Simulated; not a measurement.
# How CaS (Oldhamite, Fm-3m) expands on warming

How much does CaS (Oldhamite) expand with temperature?

Measurements to reproduce:
- heat capacity C_P per formula unit 47.4 J/mol/K near room temperature (given in “High-Throughput Prediction of Finite-Temperature Properties using the Quasi-Harmonic Approximation”, 2016, arXiv:1603.06924)

Program: an electronic-structure code. Level of theory: DFT LDA, scalar-relativistic, plane waves, PAW. Results are calculated unless marked as measured.

The database entry behind the starting cell differs from later determinations by our own check (0.1 to 0.3 % short, probably kX units), so it need not match the best structure at ambient conditions.

## 1. The starting structure

It takes space group Fm-3m (No. 225, cubic). Conventional cell: a = 5.686 Å, b = 5.686 Å, c = 5.686 Å, α = 90.00°, β = 90.00°, γ = 90.00°. Ca has 6 S at 2.84 Å nearest. Nearest to S lie 6 Ca at 2.84 Å. Farther neighbours and most contacts between anions are not listed.

## 2. Probe on a coarse mesh

Before spending time, one coarse run tells the gap and the pressure of the starting cell.

File input.yaml:

```yaml
crystal:
  lattice:
    - [0.0, 2.843, 2.843]
    - [2.843, 0.0, 2.843]
    - [2.843, 2.843, 0.0]
  atoms:
    - { symbol: Ca, position: [0.0, 0.0, 0.0] }
    - { symbol: S, position: [0.5, 0.5, 0.5] }
kpoints:
  mp_grid: { grid: [6, 6, 6] }
hamiltonian:
  xc: lda
scf:
  occupations: { method: gaussian, width: 0.1 }
output:
  forces: true
  stress: true
  eigenvalues: true
```

Launch:

```
dft run input.yaml --threads 4 --pin off --max-ram 16384MiB --backend cpu --events-out ev --progress --plain --runs-dir out
```

Numbers of over 12 decimals in the logs are rounded to 6 here.

The log of the run:

```text
Engine: dft, x86_64-unknown-linux-gnu
Pseudopotentials: kind: paw
Pseudopotential: Ca, paw, valence charge 10, recommended cutoff 420 eV (normal), Ca.paw
Pseudopotential: S, paw, valence charge 6, recommended cutoff 420 eV (normal), S.paw
Functional definition: SPW92
  exchange = slater_x
  correlation = pw_c
Crystal: 2 atoms, lattice volume = 45.958 Å³
Basis set: ecut = 420 eV, 893 PW (Γ)
Bands: 12, of which v1, the nominal top of the filled ones, is band 8 counted from 1 (7 counted from 0)
Symmetry: 48 space group operations
Space group: Fm-3m (ITA 225), of the structure as read, at distance tolerance 3.6e-5 Å
k-points: 16 of 216
Non-local potential: Ca, projectors of the file, l = 0: 3, l = 1: 2, l = 2: 2
Non-local potential: S, projectors of the file, l = 0: 2, l = 1: 2, l = 2: 2
PAW form: soft (Blöchl's): semilocal exchange-correlation on the pseudo side does not see the compensation charge
PAW frozen core: Ca, regenerated for the run's functional, and the local potential with it (the file was generated under x = pbe(κ = 0.804, μ = 0.219515), c = pbe(β = 0.066725))
PAW frozen core: S, regenerated for the run's functional, and the local potential with it (the file was generated under x = pbe(κ = 0.804, μ = 0.219515), c = pbe(β = 0.066725))
PAW one-centre angular grid: Ca, 110 points (default); XC on 64 Gauss nodes
PAW one-centre angular grid: S, 110 points (default); XC on 64 Gauss nodes
Initial density: superposition of atomic densities (neutral atoms: chi_scale 0, normalization atom), corrected by the library's trained network
Initial wavefunctions: pseudopotential atomic-orbital guess
Functional: x = slater, c = lda
SCF iter   1: F=—  HF=-2646.667741 eV  |F-HF|=—  |Δ(HF+E_count)|=         —  Δρ=5.77e-3  dr2=1.58e-2  ethr=1.77e-3  ⟨swp⟩=6.6  Hψ=1287  notcnv=0
preconditioner: auto → none  [insulator: Δε(μ)=2.050 eV  Ē_g=16.076 eV  σ=0.100 eV  W_gap=1.00  n_scr=14 (ndim 8)  ℏωp=20.5 eV  f_vac=0.000  D(μ)=0.00/eV (n_scr^D=0)  ε∞_Penn≈2.6]
SCF iter   2: F=—  HF=-2646.663450 eV  |F-HF|=—  |Δ(HF+E_count)|=   4.29e-3  Δρ=2.64e-3  dr2=1.53e-3  ethr=9.88e-5  ⟨swp⟩=2.1  Hψ=365  notcnv=0
SCF iter   3: F=—  HF=-2646.663099 eV  |F-HF|=—  |Δ(HF+E_count)|=   3.51e-4  Δρ=1.02e-3  dr2=3.29e-4  ethr=9.54e-6  ⟨swp⟩=2.8  Hψ=291  notcnv=0
SCF iter   4: F=—  HF=-2646.663024 eV  |F-HF|=—  |Δ(HF+E_count)|=   7.49e-5  Δρ=1.40e-4  dr2=6.18e-6  ethr=2.06e-6  ⟨swp⟩=1.9  Hψ=233  notcnv=0
SCF iter   5: F=—  HF=-2646.663025 eV  |F-HF|=—  |Δ(HF+E_count)|=   4.78e-7  Δρ=1.74e-5  dr2=4.43e-8  ethr=3.86e-8  ⟨swp⟩=2.0  Hψ=253  notcnv=0
SCF iter   6: F=-2646.663025 eV  HF=-2646.663025 eV  |F-HF|=1.05e-9  |Δ(HF+E_count)|=   9.49e-9  Δρ=2.20e-6  dr2=1.50e-9  ethr=2.77e-10  ⟨swp⟩=2.0  Hψ=651  notcnv=0
SCF 1 converged in 6 iterations: F = -2646.663025 eV  dr2 = 1.50e-9
  greatest PAW one-centre occupation: 0.996 electrons in one spin orbital (limit 2), on the Ca atom at site 0 (counted from 0), in its partial waves of l = 0
SCF converged after 6 iterations
Free energy (F): -2646.663025 eV
Harris-Foulkes:  -2646.663025 eV  (|F-HF|=1.05e-9)
Internal energy: -2646.663025 eV  (E = F + TS)
E sigma→0 (E₀):  -2646.663025 eV
Fermi energy:    6.859407 eV
--- Per-component energies (eV) ---
  E_band       = -136.125386
  E_kinetic    = 385.766369
  E_local      = -824.803296  (includes V_loc(G=0)·N_el)
  E_nonlocal   = 96.031413
  E_hartree    = 268.863203
  E_xc         = -232.785393
  E_vxc        = -259.455882  (∫ρ·V_xc dr)
  E_paw        = -1385.037590  (= ΣΔE_a)
  E_vpaw       = -71.389770  (= ΣTr[D̂ρ^β])
  E_aug_tail   = -0.000003  (compensation charges beyond the density's cutoff)
  E_ewald      = -955.134092
  E_core_change = 0.436363  (= ΣΔE_core)
  E_smearing   = -0.000000  (= −TS)
  E_closure    = 0.000000  (closes the sum)
  Σ components = -2646.663025   (vs F -2646.663025, Δ=0.00e0)
--- Forces (eV/Å), atoms counted from 1 ---
  atom   1  Ca    -0.00000000     0.00000000    -0.00000000
  atom   2  S      0.00000000     0.00000000     0.00000000
  max |Σ_I F_I| component: 4.11e-30 eV/Å
--- Stress (GPa, compression-positive) ---
       -3.832144      -0.000000      -0.000000
        0.000000      -3.832144      -0.000000
       -0.000000       0.000000      -3.832144
  P = ⅓ Tr σ = -3.8321 GPa (-38.321 kbar)
--- Band table (eV; the first three rows and the last of 16) ---
  k-point 0: bands = [... 4 lower, -5.5294, 5.7897, 5.7897, 5.7897, 9.6921, 9.7542, 9.7542, 9.7542]
  k-point 1: bands = [... 4 lower, -5.3369, 4.6985, 5.4053, 5.4053, 9.7567, 10.1493, 10.1493, 10.9679]
  k-point 2: bands = [... 4 lower, -4.9185, 3.2158, 4.8267, 4.8267, 10.1245, 11.0899, 11.0899, 12.2894]
  k-point 15: bands = [... 4 lower, -4.7958, 3.6771, 4.3404, 4.3621, 9.2741, 11.5226, 11.5294, 12.1792]
```

Elapsed: 1.3 s, on 4 threads of Intel Xeon Platinum 8488C (Sapphire Rapids), shared host; peak memory 0.33 GiB; 1.6 s of CPU time.

This step gave:

| Item | Value |
| --- | --- |
| pressure | -3.832 GPa |
| gap on the k-mesh | 2.139 eV |
| volume per atom | 22.98 Å³ |

The start is under -3.8 GPa at this level and looks like an insulator or semiconductor on this mesh.

## 3. Relaxation

The vibrations must be taken about the equilibrium of this functional, not about the starting cell, so the structure is relaxed.

input.yaml, the sections that differ from step 2:

```yaml
kpoints:
  mp_grid: { grid: [8, 8, 8] }
scf:
  occupations: { method: gaussian, width: 0.02 }
output:
  forces: true
  stress: true
  eigenvalues: true
  write_density: true
  write_potential: true
  elf: true
  volumetric_format: npy
relax:
  adjacent_minimum: "off"
  f_tol: 0.005
  max_steps: 80
  cell: { stress_tol: 0.05 }
# crystal, hamiltonian: as in step 2
```

The log of the run:

```text
[...]
Crystal: 2 atoms, lattice volume = 45.958 Å³
Basis set: ecut = 420 eV, 893 PW (Γ)
Bands: 12, of which v1, the nominal top of the filled ones, is band 8 counted from 1 (7 counted from 0)
Symmetry: 48 space group operations
[...]
k-points: 29 of 512
[...]
SCF iter   1: F=—  HF=-2646.668593 eV  |F-HF|=—  |Δ(HF+E_count)|=         —  Δρ=5.78e-3  dr2=1.58e-2  ethr=1.77e-3  ⟨swp⟩=7.4  Hψ=2483  notcnv=0
[...]
SCF iter   6: F=-2646.663669 eV  HF=-2646.663669 eV  |F-HF|=1.59e-9  |Δ(HF+E_count)|=   1.08e-8  Δρ=2.59e-6  dr2=2.29e-9  ethr=3.24e-10  ⟨swp⟩=5.6  Hψ=1866  notcnv=0
SCF 1 converged in 6 iterations: F = -2646.663669 eV  dr2 = 2.29e-9
[...]
relax step   1: F+E_penalty+E_count = -2646.66366882 eV  Δ(F+E_penalty+E_count) = +0.000e0 eV  max|allowed force component| = 2.514e-30 eV/Å  Δτ_max = 0.0000 Å  P = -3.841 GPa  Ω = 45.958 Å³  (6 SCF iters, dr2 threshold 1.00e-7 eV, accepted)
Crystal: 2 atoms, lattice volume = 41.470 Å³
Basis set: ecut = 420 eV, 869 PW (Γ)
[...]
iter 1 solved again at ethr=5.21e-5 eV; its pass at ethr=3.10e-3 eV (dr2=8.34e-3 eV) is discarded
[...]
SCF iter   5: F=-2646.687251 eV  HF=-2646.687251 eV  |F-HF|=1.68e-8  |Δ(HF+E_count)|=   2.25e-7  Δρ=2.93e-5  dr2=1.04e-7  ethr=1.25e-9  ⟨swp⟩=6.8  Hψ=2135  notcnv=0
SCF 2 converged in 5 iterations: F = -2646.687251 eV  dr2 = 1.04e-7
relax step   2: F+E_penalty+E_count = -2646.68725077 eV  Δ(F+E_penalty+E_count) = -2.358e-2 eV  max|allowed force component| = 2.334e-30 eV/Å  Δτ_max = 0.0000 Å  P = +2.758 GPa  Ω = 41.470 Å³  energy of the carried Pulay correction = +1.836e-4 eV  (5 SCF iters, dr2 threshold 2.00e-7 eV, accepted)
Crystal: 2 atoms, lattice volume = 43.234 Å³
[...]
SCF iter   5: F=-2646.700315 eV  HF=-2646.700315 eV  |F-HF|=2.88e-9  |Δ(HF+E_count)|=   5.22e-8  Δρ=1.28e-5  dr2=2.19e-8  ethr=1.25e-9  ⟨swp⟩=9.0  Hψ=2479  notcnv=0
SCF 3 converged in 5 iterations: F = -2646.700315 eV  dr2 = 2.19e-8
relax step   3: F+E_penalty+E_count = -2646.70031476 eV  Δ(F+E_penalty+E_count) = -1.306e-2 eV  max|allowed force component| = 1.854e-29 eV/Å  Δτ_max = 0.0000 Å  P = -0.265 GPa  Ω = 43.234 Å³  energy of the carried Pulay correction = +1.092e-4 eV  (5 SCF iters, dr2 threshold 2.00e-7 eV, accepted)
[...]
relax step   4: F+E_penalty+E_count = -2646.70046218 eV  Δ(F+E_penalty+E_count) = -1.474e-4 eV  max|allowed force component| = 2.021e-30 eV/Å  Δτ_max = 0.0000 Å  P = -0.015 GPa  Ω = 43.074 Å³  energy of the carried Pulay correction = +1.158e-4 eV  (4 SCF iters, dr2 threshold 1.75e-7 eV, accepted)
[...]
SCF iter   1: F=—  HF=-2646.700360 eV  |F-HF|=—  |Δ(HF+E_count)|=         —  Δρ=3.52e-5  dr2=9.68e-8  ethr=8.64e-7  ⟨swp⟩=2.5  Hψ=3330  notcnv=0
eigensolver tolerance schedule: the retry pair's looser diagonalisation over-reported the residual by 1425.74 of it (diagonalisation noise at 0.66 of the residual, at the tolerance the schedule requests for it); recorded, not acted on — ethr = c·dr2/N_el stays at c = 1.0e-1
[...]
SCF iter   2: F=—  HF=-2646.700361 eV  |F-HF|=—  |Δ(HF+E_count)|=   9.26e-7  Δρ=1.91e-5  dr2=4.77e-8  ethr=6.05e-10  ⟨swp⟩=2.5  Hψ=602  notcnv=0
[...]
SCF iter   6: F=-2646.700361 eV  HF=-2646.700361 eV  |F-HF|=1.82e-12  |Δ(HF+E_count)|=  9.09e-13  Δρ=5.98e-8  dr2=1.62e-12  ethr=1.00e-12  ⟨swp⟩=5.6  Hψ=1303  notcnv=0
SCF 5 converged in 6 iterations: F = -2646.700361 eV  dr2 = 1.62e-12
relax step   5: F+E_penalty+E_count = -2646.70036133 eV  Δ(F+E_penalty+E_count) = +1.009e-4 eV  max|allowed force component| = 1.890e-30 eV/Å  Δτ_max = 0.0000 Å  P = -0.016 GPa  Ω = 43.074 Å³  stress off target by 1.61e-2 GPa  SCF on the basis re-selected at this cell (its energy is not comparable with the rows above)  (6 SCF iters)
basis re-selected at this cell: Δ(F+E_penalty+E_count) = +1.009e-4 eV, ΔP = -0.001 GPa vs the last step (what re-selecting the basis moved, of the pressure what is left beyond the Pulay correction that the steps carried, after the strain that the cell walked since its last selection, with what the two solves' SCF thresholds leave and, on support functions, any second-order correction that the steps lacked; it is no m [...]
SCF converged after 6 iterations
Free energy (F): -2646.700361 eV
[...]
Internal energy: -2646.700361 eV  (E = F + TS)
E sigma→0 (E₀):  -2646.700361 eV
Fermi energy:    7.477211 eV
[...]
--- Stress (GPa, compression-positive) ---
       -0.016112      -0.000000      -0.000000
       -0.000000      -0.016112      -0.000000
       -0.000000      -0.000000      -0.016112
  P = ⅓ Tr σ = -0.0161 GPa (-0.161 kbar)
--- Band table (eV; the first three rows and the last of 29) ---
  k-point 0: bands = [... 4 lower, -5.0526, 6.4900, 6.4900, 6.4900, 10.4278, 10.4278, 10.4278, 10.8151]
  k-point 1: bands = [... 4 lower, -4.9213, 5.7553, 6.2195, 6.2195, 10.4700, 10.6813, 10.6813, 11.5943]
  k-point 2: bands = [... 4 lower, -4.5872, 4.4725, 5.7037, 5.7037, 10.6189, 11.3209, 11.3209, 12.7388]
  k-point 28: bands = [... 4 lower, -4.1821, 4.5347, 4.5347, 4.7503, 11.1982, 11.1982, 12.5111, 13.0642]
--- Relaxed structure (4 steps of the walk, 4 accepted, 1 SCFs on fresh bases) ---
  F+E_penalty+E_count = -2646.70036133 eV   max|allowed force component| = 1.890e-30 eV/Å   (the final SCF, on the basis selected at the relaxed cell)
  cell:  # Å, volume = 43.0738 Å³
    - [0, 2.782239, 2.782239]
    - [2.782239, 0, 2.782239]
    - [2.782239, 2.782239, 0]
  atoms:
    - { symbol: Ca, position: [0, 0, 0] }
    - { symbol: S, position: [0.5, 0.5, 0.5] }
```

The job ended after 1.4 s (4 threads; peak memory 0.38 GiB).

Relaxation path:

```tsv
step	energy less that of the first step (eV)	largest force component (eV/Å)	pressure (GPa)	volume (Å³)
1	0.0000	0.0000	-3.84	45.96
2	-0.0236	0.0000	2.76	41.47
3	-0.0366	0.0000	-0.26	43.23
4	-0.0368	0.0000	-0.02	43.07
5*	-0.0367	0.0000	-0.02	43.07
```

Relaxation steps marked * repeat the geometry before them on a plane-wave basis chosen anew for their cell, so energy and pressure can jump there.

The run keeps the 48 symmetry operations that it works with, so distortions that break them were not tested.

```tsv
conventional cell, symmetrised	before	after	change
a (Å)	5.686	5.564	-2.1 %
b (Å)	5.686	5.564	-2.1 %
c (Å)	5.686	5.564	-2.1 %
volume (Å³/atom)	22.98	21.54	-6.3 %
```

Final coordinates:

```xyz
2
Lattice="0.0000 2.7822 2.7822 2.7822 0.0000 2.7822 2.7822 2.7822 0.0000" Properties=species:S:1:pos:R:3 pbc="T T T"
Ca    0.0000    0.0000    0.0000
S     2.7822    2.7822    2.7822
```

This step gave:

```yaml
pressure: -0.01611 GPa
gap_on_the_k_mesh: 1.974 eV
volume_per_atom: 21.54 Å³
```

ELF in the ac plane of the conventional cell at fractional y = 0.000, with atoms of Ca and S within 0.2 Å of it. It is the smooth field of the valence electrons, not physical close to the nuclei.

Values, 15 rows by 15 columns, each cell a mean:
```
0.82 0.84 0.53 0.17 0.63 0.84 0.65 0.27 0.47 0.82 0.79 0.31 0.29 0.76 0.83
0.80 0.67 0.26 0.12 0.57 0.82 0.83 0.77 0.81 0.84 0.73 0.27 0.14 0.51 0.76
0.33 0.20 0.07 0.09 0.38 0.67 0.78 0.81 0.80 0.74 0.53 0.17 0.06 0.14 0.29
0.32 0.30 0.23 0.13 0.14 0.26 0.33 0.36 0.35 0.30 0.18 0.10 0.17 0.27 0.31
0.80 0.77 0.65 0.34 0.08 0.07 0.19 0.30 0.26 0.12 0.05 0.18 0.53 0.73 0.79
0.78 0.84 0.81 0.53 0.11 0.27 0.66 0.79 0.74 0.47 0.12 0.30 0.74 0.84 0.82
0.31 0.68 0.84 0.60 0.16 0.55 0.84 0.82 0.84 0.74 0.26 0.35 0.80 0.81 0.47
0.11 0.60 0.84 0.61 0.19 0.61 0.84 0.78 0.82 0.79 0.30 0.36 0.81 0.77 0.27
0.58 0.79 0.84 0.58 0.14 0.45 0.80 0.84 0.84 0.66 0.19 0.33 0.78 0.83 0.65
0.84 0.84 0.77 0.46 0.09 0.16 0.45 0.61 0.55 0.27 0.07 0.26 0.67 0.82 0.84
0.64 0.60 0.48 0.22 0.08 0.09 0.14 0.19 0.16 0.11 0.08 0.14 0.38 0.57 0.63
0.18 0.15 0.10 0.08 0.22 0.46 0.58 0.61 0.60 0.53 0.34 0.13 0.09 0.12 0.17
0.58 0.41 0.13 0.10 0.48 0.77 0.84 0.84 0.84 0.81 0.65 0.23 0.07 0.26 0.53
0.84 0.78 0.41 0.15 0.60 0.84 0.79 0.60 0.68 0.84 0.77 0.30 0.20 0.67 0.84
0.79 0.84 0.58 0.18 0.64 0.84 0.58 0.11 0.31 0.78 0.80 0.32 0.33 0.80 0.82
```
Columns run along a (5.6 Å), rows up along c (5.6 Å), edges of the conventional cell, whose origin can differ from the input's. Atoms in or near the plane, at fractional coordinates: Ca at (0.00, 0.00), Ca at (0.50, 0.50), S at (0.50, 0.00), S at (0.00, 0.50).

Valence density in the ac plane of the conventional cell at fractional y = 0.000, with atoms of Ca and S within 0.2 Å of it. It is the smooth field of the valence electrons, not physical close to the nuclei.

Values in e/Å³, 15 rows by 15 columns, each cell a mean:
```
5.6 3.2 0.8 0.2 0.3 0.8 1.1 0.7 0.9 1.0 0.5 0.2 0.4 1.9 4.8
2.3 1.2 0.3 0.1 0.2 0.5 0.9 1.0 1.0 0.7 0.3 0.1 0.2 0.7 1.9
0.5 0.3 0.1 0.1 0.1 0.2 0.4 0.6 0.5 0.3 0.2 0.1 0.1 0.2 0.4
0.2 0.2 0.1 0.1 0.1 0.1 0.2 0.2 0.2 0.1 0.1 0.1 0.1 0.1 0.2
0.5 0.4 0.2 0.1 0.1 0.1 0.3 0.4 0.3 0.2 0.1 0.1 0.2 0.3 0.5
1.0 0.8 0.5 0.2 0.1 0.3 1.2 2.2 1.7 0.6 0.2 0.1 0.3 0.7 1.0
0.7 1.1 0.7 0.3 0.2 0.9 3.3 5.5 4.5 1.7 0.3 0.2 0.5 1.0 0.9
0.3 1.0 0.8 0.3 0.2 1.1 4.1 6.5 5.5 2.2 0.4 0.2 0.6 1.0 0.7
1.0 1.0 0.6 0.3 0.2 0.6 2.3 4.1 3.3 1.2 0.3 0.2 0.4 0.9 1.1
0.8 0.6 0.3 0.2 0.1 0.2 0.6 1.1 0.9 0.3 0.1 0.1 0.2 0.5 0.8
0.3 0.3 0.2 0.1 0.1 0.1 0.2 0.2 0.2 0.1 0.1 0.1 0.1 0.2 0.3
0.2 0.2 0.1 0.1 0.1 0.2 0.3 0.3 0.3 0.2 0.1 0.1 0.1 0.1 0.2
1.0 0.5 0.2 0.1 0.2 0.3 0.6 0.8 0.7 0.5 0.2 0.1 0.1 0.3 0.8
3.8 2.1 0.5 0.2 0.3 0.6 1.0 1.0 1.1 0.8 0.4 0.2 0.3 1.2 3.2
6.4 3.8 1.0 0.2 0.3 0.8 1.0 0.3 0.7 1.0 0.5 0.2 0.5 2.3 5.6
```
Columns run along a (5.6 Å), rows up along c (5.6 Å), edges of the conventional cell, whose origin can differ from the input's. Atoms in or near the plane, at fractional coordinates: Ca at (0.00, 0.00), Ca at (0.50, 0.50), S at (0.50, 0.00), S at (0.00, 0.50).

Electrostatic potential energy in the ac plane of the conventional cell at fractional y = 0.000, with atoms of Ca and S within 0.2 Å of it. With pseudopotentials it is smooth inside the atoms' cores, unlike the true potential.

Values in eV, 15 rows by 15 columns, each cell a mean:
```
-54 -37  -9   5   7  -6 -28 -26 -29 -17   4   7  -1 -23 -50
-28 -15   0   7   9   4 -11 -22 -18  -2   8   8   4  -8 -23
 -2   2   6   9  10   9   6   2   4   8  10  10   8   4  -1
  7   8   9  10  10   9   8   7   7   9  10  10  10   8   7
  3   6   9  10   9   6   2  -1   0   5   8  10  10   8   4
-21  -9   5   9   7   0 -15 -26 -21  -6   5   9   8  -2 -17
-27 -27  -4   7   5  -9 -38 -53 -48 -21   0   7   4 -18 -29
-21 -29  -7   7   4 -13 -45 -56 -53 -26  -1   7   2 -22 -26
-29 -21   0   8   6  -5 -28 -45 -38 -15   2   8   6 -11 -28
 -8   0   7  10   8   3  -5 -13  -9   0   6   9   9   4  -6
  6   8  10  10  10   8   6   4   5   7   9  10  10   9   7
  5   6   8  10  10  10   8   7   7   9  10  10   9   7   5
-11  -4   4   8  10   7   0  -7  -4   5   9   9   6   0  -9
-42 -25  -4   6   8   0 -21 -29 -27  -9   6   8   2 -15 -37
-56 -42 -11   5   6  -8 -29 -21 -27 -21   3   7  -2 -28 -54
```
Columns run along a (5.6 Å; values clipped at the 3rd and 97th percentile), rows up along c (5.6 Å), edges of the conventional cell, whose origin can differ from the input's. Atoms in or near the plane, at fractional coordinates: Ca at (0.00, 0.00), Ca at (0.50, 0.50), S at (0.50, 0.00), S at (0.00, 0.50).

The relaxation ends with a pressure of -0.02 GPa.

## 4. Relaxing to small residual forces and stress

The relaxation is repeated with tighter thresholds on force and stress, since phonons are sensitive to what is left; a change of mesh or smearing in the input moves the cell too.

File input.yaml:

```yaml
crystal:
  lattice:
    - [0.0, 2.7822386411, 2.7822386411]
    - [2.7822386411, 0.0, 2.7822386411]
    - [2.7822386411, 2.7822386411, 0.0]
  atoms:
    - { symbol: Ca, position: [0.0, 0.0, 0.0] }
    - { symbol: S, position: [0.5, 0.5, 0.5] }
kpoints:
  mp_grid: { grid: [8, 8, 8] }
hamiltonian:
  xc: lda
scf:
  occupations: { method: fixed }
output:
  forces: true
  stress: true
  eigenvalues: true
relax:
  adjacent_minimum: "off"
  f_tol: 0.001
  max_steps: 60
  cell: { stress_tol: 0.01 }
```

The log of the run:

```text
[...]
Crystal: 2 atoms, lattice volume = 43.074 Å³
Basis set: ecut = 420 eV, 869 PW (Γ)
Bands: 12, of which v1, the nominal top of the filled ones, is band 8 counted from 1 (7 counted from 0)
Symmetry: 48 space group operations
[...]
k-points: 29 of 512
[...]
k-point 28: bands = [... 4 lower, -4.1785, 4.5383, 4.5383, 4.7537, 11.2028, 11.2028, 12.5165, 13.0701]
--- Relaxed structure (2 steps of the walk, 2 accepted, 1 SCFs on fresh bases) ---
[...]
cell:  # Å, volume = 43.0573 Å³
    - [0, 2.781884, 2.781884]
    - [2.781884, 0, 2.781884]
    - [2.781884, 2.781884, 0]
  atoms:
    - { symbol: Ca, position: [0, 0, 0] }
    - { symbol: S, position: [0.5, 0.5, 0.5] }
[key lines of the parts left out:]
SCF converged after 7 iterations
Free energy (F): -2646.700362 eV
Fermi energy:    6.494332 eV
P = ⅓ Tr σ = 0.0097 GPa (0.097 kbar)
```

Elapsed: 1.8 s, on 4 threads; peak memory 0.36 GiB.

Little changed from the start: no atom moved by 0.005 Å and no cell edge by 0.1 %.

This step gave:

| Quantity | Value |
| --- | --- |
| pressure | 0.009718 GPa |
| gap on the k-mesh | 1.973 eV |
| volume per atom | 21.53 Å³ |

The residual pressure is 0.0097 GPa, small enough for phonons.

[end of part 1 of 3]

[Logs are printed without paths, hosts, clocks, repeated set-up lines and the standing remarks that a program may print on its own settings, such as how far it seeks lower states.]

[Hosts, paths, dates, database ids (printed as entryN), source tags and the programs' standing remarks are cut or masked in the printed files.]

[A step with changed settings may run another functional than the one named; its input shows which.]
